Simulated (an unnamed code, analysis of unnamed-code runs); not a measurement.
# Charge state 0 of V_Cl (F centre) in NaCl (Fm-3m), part 2 of 2

Wanted: the geometry of V_Cl (F centre) at charge 0 in NaCl (Fm-3m), and the states that it brings. We take a cell of 64 host atoms with 1 Cl taken out.

unnamed code; plane-wave PAW DFT, PBEsol; relaxation and single points of a defect supercell.

So far: The structure; Relaxation, PBEsol.

## 3. Single point on the relaxed structure

Level of this step: plane-wave PAW DFT, PBEsol; single point of a neutral defect supercell on the structure relaxed with PBEsol (unnamed code).

This run also reports how far each state near the gap is spread, and the spin density at the nuclei.

q0_M1.point/input.yaml reads:

```yaml
crystal:
  checkpoint: "../q0_M1.relax_smeared.run"
  host: checkpoint
basis:
  ecutwfc: 420
  xc_grid: 2
hamiltonian:
  xc: pbesol
kpoints:
  mp_grid: { grid: [1, 1, 1] }
magnetization:
  spin_polarized: true
  initial_magnetization: 1
  spin_locking: { lock_magnetization: hard }
scf:
  occupations: { method: fermi_dirac, width: 0.01 }
  max_iter: 80
output:
  forces: true
  eigenvalues: true
  charged_corrections:
    epsilon: 2.57
    static_epsilon: 6.01
    defect_position: [0.25, 0.5, 0.5]
  eigenstates: { localisation: true }
  populations: true
  efg: {}
  band_densities: [{ bands: [v1, v1] }, { bands: [c1, c1] }]
  write_density: true
  write_potential: true
  volumetric_format: npy
checkpoint:
  read: "../q0_M1.relax_smeared.run"
  write: "../q0_M1.point.run"
  compress: false
  write_wavefunctions: false
  write_every: 100000
```

Started as:

```bash
$ dft run input.yaml --threads 4 --pin off --max-ram 7536MiB --backend cpu --events-out ev --progress --plain --runs-dir out
```

Numbers of over 12 decimals in the logs are rounded to 6 here.

The log of the run:

```text
[...]
crystal.checkpoint: the structure is that of <dir>, a `relax` run, at its step 4: its result, under pbesol at a charge of 0 e; 63 atoms read, 0 with a starting moment; crystal.structure_sha256 for this input is
[...]
Crystal: 63 atoms, lattice volume = 1404.928 Å³
Basis set: ecut = 420 eV, 27609 PW (Γ), exchange–correlation on 150×150×150 points (8 copies of the dense FFT grid, shifted against one another)
Bands: 316, of which v1, the nominal top of the filled ones, is band 253 counted from 1 (252 counted from 0)
Symmetry: 1 space group operations
[...]
k-points: 1
[...]
Starting moments: Σ|m| = 1 μB on 63 of 63 sites; this step starts from the density that it was given
[...]
SCF iter   1: F=—  HF=-80224.007264 eV  |F-HF|=—  |Δ(HF+E_count)|=         —  Δρ=8.85e-7 (↑8.79e-7 ↓8.85e-7)  dr2=4.60e-8  dr2_m=4.98e-11  M=1.000 μB ∫|m|=1.026 μB  β_m=0.30  ethr=2.89e-11  ⟨swp⟩=4.0  Hψ=1559  notcnv=0
[...]
SCF iter   2: F=-80224.007264 eV  HF=-80224.007264 eV  |F-HF|=2.61e-8  |Δ(HF+E_count)|=   1.58e-8  Δρ=6.56e-7 (↑6.52e-7 ↓6.56e-7)  dr2=2.77e-8  dr2_m=2.88e-11  M=1.000 μB ∫|m|=1.026 μB  ethr=9.10e-12  ⟨swp⟩=6.0  Hψ=2622  notcnv=0
SCF 1 converged in 2 iterations: F = -80224.007264 eV  dr2 = 2.77e-8
[...]
SCF converged after 2 iterations
Magnetization: 1.0000 μB (253.0000 up, 252.0000 down)
Absolute magnetization: 1.0282 μB (∫|ρ↑−ρ↓|, with the PAW one-centre terms)
[...]
Per-site moments (μB) at R_I (Å): [(0.000676408, 1.155053), (0.000774676, 1.153909), (0.00183705, 1.153264), [... 60 left out ...]
Free energy (F): -80224.007264 eV
[...]
Internal energy: -80224.007264 eV  (E = F + TS)
E sigma→0 (E₀):  -80224.007264 eV
Fermi energy:    5.407457 (↑ 5.778399, ↓ 3.405382) eV
[...]
--- Forces (eV/Å), atoms counted from 1 ---
  atom   1  Na    -0.00024929     0.00202653     0.00052272
  atom   2  Na    -0.00038778     0.00007609     0.00265749
  [... 9 atoms left out ...]
  atom  12  Na     0.00126813     0.00003153     0.00090483
  [... 6 atoms left out ...]
  atom  19  Na    -0.00117723    -0.00181857     0.00077968
  [... 4 atoms left out ...]
  atom  24  Cl     0.00064448     0.00032009    -0.00092151
  atom  25  Na    -0.00263971     0.00335063     0.00025926
  [... 1 atom left out ...]
  atom  27  Na     0.00121575     0.00107264    -0.00129053
  atom  28  Na    -0.00015401     0.00029051    -0.00280253
  atom  29  Cl    -0.00085274    -0.00046078    -0.00017203
  atom  30  Cl     0.00102368    -0.00030247    -0.00020667
  atom  31  Cl     0.00072981    -0.00038221    -0.00026963
  [... 24 atoms left out ...]
  atom  56  Na     0.00059713     0.00096286     0.00110526
  [... 7 atoms left out ...]
  max |Σ_I F_I| component: 4.89e-5 eV/Å
--- PAW observables at the nuclei: V_zz in 10²¹ V/m², potentials from the cell's mean, atoms counted from 1 ---
  [... 22 lines on atoms farther from the defect left out ...]
  atom  12  Na V_zz =    +0.396714   η = 0.0246   by run symmetry: allowed
            electrostatic potential = -974.982654 V   contact ρ = 5876.187019 e/Å³   contact ρ_s (e/Å³): all electrons +0.400018, valence +0.387111
  [... 12 lines on atoms farther from the defect left out ...]
  atom  19  Na V_zz =    +0.395707   η = 0.0056   by run symmetry: allowed
[...]
atom  24  Cl V_zz =    +0.485366   η = 0.1897   by run symmetry: allowed
[...]
atom  25  Na V_zz =    +0.396305   η = 0.0052   by run symmetry: allowed
[...]
atom  27  Na V_zz =    +0.397576   η = 0.0043   by run symmetry: allowed
[...]
atom  28  Na V_zz =    +0.398997   η = 0.0027   by run symmetry: allowed
[...]
atom  29  Cl V_zz =    +0.487670   η = 0.1767   by run symmetry: allowed
[...]
atom  30  Cl V_zz =    +0.487958   η = 0.1768   by run symmetry: allowed
[...]
atom  31  Cl V_zz =    +0.477411   η = 0.2151   by run symmetry: allowed
[...]
atom  56  Na V_zz =    +0.401965   η = 0.0079   by run symmetry: allowed
[...]
--- Band table (eV) ---
[...]
--- Löwdin populations: 63 sites ---
  site symbol       q [e]    m [muB]
     0     Na      8.3132     0.0052
     1     Na      8.3108     0.0027
  [... 9 atoms left out ...]
    11     Na      8.3762     0.1003
  [... 6 atoms left out ...]
    18     Na      8.3761     0.1003
  [... 4 atoms left out ...]
    23     Cl      7.6542     0.0092
    24     Na      8.3766     0.1009
  [... 1 atom left out ...]
    26     Na      8.3760     0.1000
    27     Na      8.3761     0.1003
    28     Cl      7.6542     0.0092
    29     Cl      7.6542     0.0092
    30     Cl      7.6542     0.0091
  [... 24 atoms left out ...]
    55     Na      8.3760     0.1001
  [... 7 atoms left out ...]
  spilling = 0.002810 (of n_electrons = 505.000000)
--- Band densities, each state counted as filled ---
  window                                       electrons  max residual (eV)  cut levels
  bands: [v1, v1]                    1.000000 + 1.000000             2.2e-4           0
  bands: [c1, c1]                    1.000000 + 1.000000             2.6e-4           0
```

Wall time 21 s (4 threads of Arm Neoverse V2, shared host); peak memory 2.3 GiB.

From eigenstates.tsv, first k-point; energies on the run's zero. The participation number counts the atoms that a state is spread over, of 63; bands count from 0.

| spin | band | energy (eV) | occupation | participation | largest share on | share |
| --- | --- | --- | --- | --- | --- | --- |
| down | 246 | 0.811 | 1.00 | 11.8 | Cl38 | 0.19 |
| down | 247 | 0.811 | 1.00 | 11.4 | Cl38 | 0.19 |
| down | 248 | 0.811 | 1.00 | 10.7 | Cl38 | 0.19 |
| down | 249 | 1.063 | 1.00 | 33.3 | Cl63 | 0.04 |
| down | 250 | 1.063 | 1.00 | 33.3 | Cl47 | 0.04 |
| down | 251 | 1.063 | 1.00 | 33.3 | Cl7 | 0.04 |
| down | 252 | 5.737 | 0.00 | 28.6 | Na25 | 0.07 |
| down | 253 | 6.849 | 0.00 | 30.2 | Na25 | 0.07 |
| down | 254 | 7.854 | 0.00 | 33.0 | Na25 | 0.06 |
| down | 255 | 7.855 | 0.00 | 31.6 | Na28 | 0.06 |
| down | 256 | 7.855 | 0.00 | 32.4 | Na56 | 0.07 |
| up | 247 | 0.810 | 1.00 | 11.4 | Cl38 | 0.19 |
| up | 248 | 0.810 | 1.00 | 10.7 | Cl38 | 0.20 |
| up | 249 | 1.060 | 1.00 | 33.2 | Cl63 | 0.04 |
| up | 250 | 1.060 | 1.00 | 33.2 | Cl47 | 0.04 |
| up | 251 | 1.060 | 1.00 | 33.2 | Cl7 | 0.04 |
| up | 252 | 5.078 | 1.00 | 12.2 | Na25 | 0.12 |
| up | 253 | 6.479 | 0.00 | 56.9 | Na25 | 0.03 |
| up | 254 | 7.628 | 0.00 | 22.9 | Na25 | 0.08 |
| up | 255 | 7.628 | 0.00 | 19.5 | Na19 | 0.13 |
| up | 256 | 7.628 | 0.00 | 21.0 | Na25 | 0.10 |
| up | 257 | 8.114 | 0.00 | 36.7 | Na3 | 0.05 |

Under PBEsol at the zone centre alone, the highest filled state is spin up, spread over 12 of 63 atoms, and the lowest empty one, 0.66 eV above it, is spin down, spread over 29 of 63 atoms.

Valence electrons by atom (Löwdin), nearest atoms first, with the excess over far atoms of the same element, which can also hold differences between inequivalent host sites (the log counts sites from 0):

| atom | distance from the centre (Å) | electrons | excess |
| --- | --- | --- | --- |
| Na25 | 2.82 | 8.377 | 0.066 |
| Na28 | 2.82 | 8.376 | 0.065 |
| Na19 | 2.83 | 8.376 | 0.065 |
| Na27 | 2.83 | 8.376 | 0.065 |
| Na56 | 2.83 | 8.376 | 0.065 |
| Na12 | 2.83 | 8.376 | 0.065 |
| Cl30 | 3.94 | 7.654 | 0.003 |
| Cl31 | 3.95 | 7.654 | 0.003 |

The atoms' spheres hold 0.19 of the 1 μB, none over 0.02 μB.

Contact couplings A = (2/3) μ0 ge μB gN μN ρs / (2S h), for each element's most abundant magnetic isotope:

| atom | isotope | distance from the centre (Å) | contact spin density (e/Å³) | A (MHz) |
| --- | --- | --- | --- | --- |
| Na25 | 23Na | 2.82 | 0.403 | 70.6 |
| Na19 | 23Na | 2.83 | 0.400 | 70.1 |
| Na12 | 23Na | 2.83 | 0.400 | 70.1 |
| Na28 | 23Na | 2.82 | 0.400 | 70.1 |
| Na56 | 23Na | 2.83 | 0.398 | 69.9 |
| Na27 | 23Na | 2.83 | 0.398 | 69.8 |
| Cl8 | 35Cl | 3.95 | 0.388 | 25.2 |
| Cl29 | 35Cl | 3.95 | 0.388 | 25.2 |
| Cl30 | 35Cl | 3.94 | 0.388 | 25.2 |
| Cl16 | 35Cl | 3.95 | 0.388 | 25.2 |

Spin density in the ac plane at fractional y = 0.500, through the centre, with atoms of Na and Cl within 0.45 Å of it.

Ten even steps from '0' (-0.06 × 1e-2 e/Å³) to '9' (2.93 × 1e-2 e/Å³), each cell a mean:
```
00000000000000000000000000000000
00000000000000000000000000000000
00000000000000000000000000000000
00000000000000000000000000000000
00000000000000000000000000000000
01000000100000110000000000000000
11000001210000111000000000000000
10001222222110000000000000000000
00012345554321000000000000000000
00134567776532100000000000000000
00245789988653100000000000000000
21246899998753121000000000000000
11246789998753110000000000000000
00235678887643100000000000000000
00123566665432100000000000000000
00012334433210000000000000000000
11000111111100011000000000000001
11100001210000110000000000000000
00000000000000000000000000000000
00000000000000000000000000000000
00000000000000000000000000000000
00000000000000000000000000000000
00000000000000000000000000000000
00000000000000000000000000000000
```
Columns run along a (11.2 Å), rows up along c (11.2 Å). Atoms in or near the plane, at fractional coordinates: Na at (0.00, 0.00), Na at (0.25, 0.25), Cl at (0.00, 0.25), Cl at (0.25, 0.00), Na at (0.00, 0.50), Na at (0.25, 0.75), Cl at (0.00, 0.75), Na at (0.50, 0.00), Na at (0.75, 0.25), Cl at (0.50, 0.25), Cl at (0.75, 0.00), Na at (0.50, 0.50), Na at (0.75, 0.75), Cl at (0.50, 0.75) and more.

Valence density in the ac plane at fractional y = 0.500, through the centre, with atoms of Na and Cl within 0.45 Å of it. It is the smooth field of the valence electrons, not physical close to the nuclei.

Ten steps, logarithmic in the rise over the least value, from '_' (0 e/Å³) to '@' (17 e/Å³), each cell a mean:
```
@@**::__..--======++==::____==%%@@##::__..--======++==::__..==%%
--::______..--====--::..____..::--::______..--====--::..____..::
____________........________________________........____________
::::..________....________....::::::..__________..________....::
====--..____::++**==..__..::--======--..____::++**==..____::--==
--====::__..++@@@@%%--__..--====--++==::__..++@@@@%%--__..--====
==++==::____==##%%**::__..--======++==::____==%%@@##::__..::====
==--::..______::--..______..--====--::..____..::--::______..--==
......______________________........________________________....
..______________________________..________....::::::..__________
**==..______________________::++**==..__..::--======--..____::++
@@##--______________________++%%@@%%--__..--====--++==::__..++@@
%%**::______________________==##@@##--__..--======++==::__..==%%
--..__________________________::--::______..--====--::..____..::
____________________________________________........____________
::::..____________________....::::::..__________..________....::
====--..____::++**==..__..::--======--..____::++**==..____::--==
::====::__..++@@@@##--__..--====::++==::__..++@@@@%%--__..--====
==++==::__..==%%@@##::__..--======++==::____==%%@@##::__..::====
==--::..____..----::______..--====--::..____..::--::______..--==
....________________________........________________________....
..________....::::::..__________..________....::::::..__________
**==..__..::--======--..____::++**==..__..::--======--..____::++
@@##--__..--====--++==::__..++@@@@%%--__..--====--++==::__..++@@
```
Columns run along a (11.2 Å), rows up along c (11.2 Å). Atoms in or near the plane, at fractional coordinates: Na at (0.00, 0.00), Na at (0.25, 0.25), Cl at (0.00, 0.25), Cl at (0.25, 0.00), Na at (0.00, 0.50), Na at (0.25, 0.75), Cl at (0.00, 0.75), Na at (0.50, 0.00), Na at (0.75, 0.25), Cl at (0.50, 0.25), Cl at (0.75, 0.00), Na at (0.50, 0.50), Na at (0.75, 0.75), Cl at (0.50, 0.75) and more.

Electrostatic potential energy in the ac plane at fractional y = 0.500, through the centre, with atoms of Na and Cl within 0.45 Å of it. With pseudopotentials it is smooth inside the atoms' cores, unlike the true potential.

Values in eV, 13 rows by 16 columns, each cell a mean:
```
-22   2   4 -20 -28   0   4 -14 -22   2   4 -20 -28   0   4 -14
  4   6   7   5   4   6   7   5   4   6   7   5   4   7   7   5
-27   1   4 -15 -23   2   4 -19 -26   1   5 -13 -21   2   5 -19
-39  -3   4 -22 -33   0   3 -30 -39  -3   4 -23 -34   0   3 -30
  2   6   6   4   4   6   7   3   2   6   7   4   3   6   7   4
 -9   4   7   7   7   7   5  -4 -10   4   6  -9 -15   4   5  -5
-41   0   7   7   7   7   3 -28 -44  -2   2 -35 -45  -5   3 -31
 -1   5   7   7   7   7   6   1  -1   5   6  -1  -5   5   6   1
 -4   5   6   2   0   5   6  -1  -4   6   6   2   0   5   7  -1
-45  -5   3 -29 -41  -1   2 -36 -44  -4   3 -29 -42  -1   3 -35
-15   3   5  -6 -12   4   6 -10 -15   4   5  -5 -11   4   6  -9
  3   6   7   4   2   6   7   4   3   6   7   4   3   6   7   4
-33   1   3 -29 -38  -3   4 -23 -34   0   3 -29 -38  -2   4 -23
```
Columns run along a (11.2 Å; values clipped at the 3rd and 97th percentile), rows up along c (11.2 Å). Atoms in or near the plane, at fractional coordinates: Na at (0.00, 0.00), Na at (0.25, 0.25), Cl at (0.00, 0.25), Cl at (0.25, 0.00), Na at (0.00, 0.50), Na at (0.25, 0.75), Cl at (0.00, 0.75), Na at (0.50, 0.00), Na at (0.75, 0.25), Cl at (0.50, 0.25), Cl at (0.75, 0.00), Na at (0.50, 0.50), Na at (0.75, 0.75), Cl at (0.50, 0.75) and more.

From the caveats of place-levels on the PBEsol run of this state at the zone centre alone, each cut to its opening words:

- charge 0 (1 μB): its only k-point is the zone centre, where a defect's energies can be off by tenths of an eV or more
- charge 0 (1 μB): flagged: stability check not made

## 4. Results

```
charge                                                                 : 0
total moment                                                           : 1.00 μB, locked in the input
energy gained in the first finished relaxation of this state as set up : 0.16 eV, from the randomly displaced start
largest displacement from the ideal sites                              : 0.03 Å
atoms nearest to the centre                                            : Na 2.82, Na 2.82, Na 2.83, Na 2.83, Na 2.83, Na 2.83 Å
highest filled state at the first k-point                              : spin up, spread over 12 of 63 atoms
lowest empty state at the first k-point                                : 0.66 eV above it, spin down, spread over 29 of 63 atoms
largest contact hyperfine coupling                                     : 71 MHz (23Na, Na25)
```

At charge 0 the cell relaxes by 0.16 eV from its start (a figure that depends in part on that start) in its first finished relaxation; after the last one (PBEsol) atoms stand up to 0.03 Å from the ideal sites; at the first k-point the highest filled state is spread over 12 of 63 atoms and the lowest empty one lies 0.66 eV above it. place-levels (PBEsol) holds charge 0 at 1 μB. The energy fell by 0.165 eV from the randomly displaced start; against the sites as typed, Na27 ends farthest off, by 0.03 Å, once the mean shift is taken out. Keep in mind: sampling at the zone centre alone can move energies of charged and open-shell states by tenths of an eV or more in cells of this size; PBEsol makes the gap too small and tends to spread out bound carriers.

[Logs are printed without paths, hosts, clocks, repeated set-up lines and the standing remarks that a program may print on its own settings, such as how far it seeks lower states.]

[Hosts, paths, dates, database ids (printed as entryN), source tags and the programs' standing remarks are cut or masked in the printed files.]

[A defect's name tells the site on which it was built; relaxed atoms can leave that site.]

[For some hosts the program warned that the k-mesh of the response run may be too coarse for force constants and the static dielectric constant; such warnings are not shown here.]
